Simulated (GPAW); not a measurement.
NaAsF6 (R-3), treated twice.

```xyz
8
Lattice="2.5483 1.4713 4.7073 -2.5483 1.4713 4.7073 0.0000 -2.9425 4.7073" Properties=species:S:1:pos:R:3 pbc="T T T"
Na    0.0000    0.0000    7.0609
As    0.0000    0.0000    0.0000
F     0.6933   -1.7005    5.7157
F     1.1261    1.4507    5.7157
F    -1.8193    0.2499    5.7157
F    -0.6933    1.7005    8.4062
F    -1.1261   -1.4507    8.4062
F     1.8193   -0.2499    8.4062
```

The cell and positions are those that the Materials Project relaxed with its own functionals (PBE, PBE+U or r2SCAN), kept fixed.

The first (GPAW, G0W0 on LDA, PAW, 2×2×2 mesh, 165 bands, screening to 78 eV, Godby-Needs plasmon pole) moved the gap on the mesh from 5.47 eV to 10.87 eV.

Question: What gap does the second give (GPAW, one-shot Hartree-Fock on LDA, PAW, 2×2×2 mesh, static)?

18.95 eV, that is +8.08 eV from the first. Without screening, exchange opens the gap far too much.

The 2×2×2 mesh is coarse for this cell, which bears on the long-range parts of exchange and screening.

Wall times in the study that this comes from, which may hold more runs than are used here (GPAW, NaAsF6, 8 atoms, cutoff 600 eV), all on 4 MPI ranks of Arm Neoverse V1, shared host:

| run | level | k-mesh | bands | screening cutoff | frequencies | wall time |
| --- | --- | --- | --- | --- | --- | --- |
| SCF | LDA | 6×6×6 | – | – | – | 48 s |
| states at fixed density | LDA | 2×2×2 | 366 | – | – | 49 s |
| G0W0 | LDA | 2×2×2 | 165 | 78 eV | plasmon pole | 17 s |
| hybrid levels | Hartree-Fock on LDA | 2×2×2 | – | – | – | 3 s |

Each time is that of one step. Some steps read the files of earlier runs, which need not all be listed here.

[Paths, hosts, dates, memory and timing lines, banners, echoed tables and standing remarks are left out of the program output.]

[Logs are printed without paths, hosts, clocks, repeated set-up lines and the standing remarks that a program may print on its own settings, such as how far it seeks lower states.]

[Runs of the session that timed out or met a known fault of the program may be left out.]

[Hosts, paths, dates, database ids (printed as entryN), source tags and the programs' standing remarks are cut or masked in the printed files.]
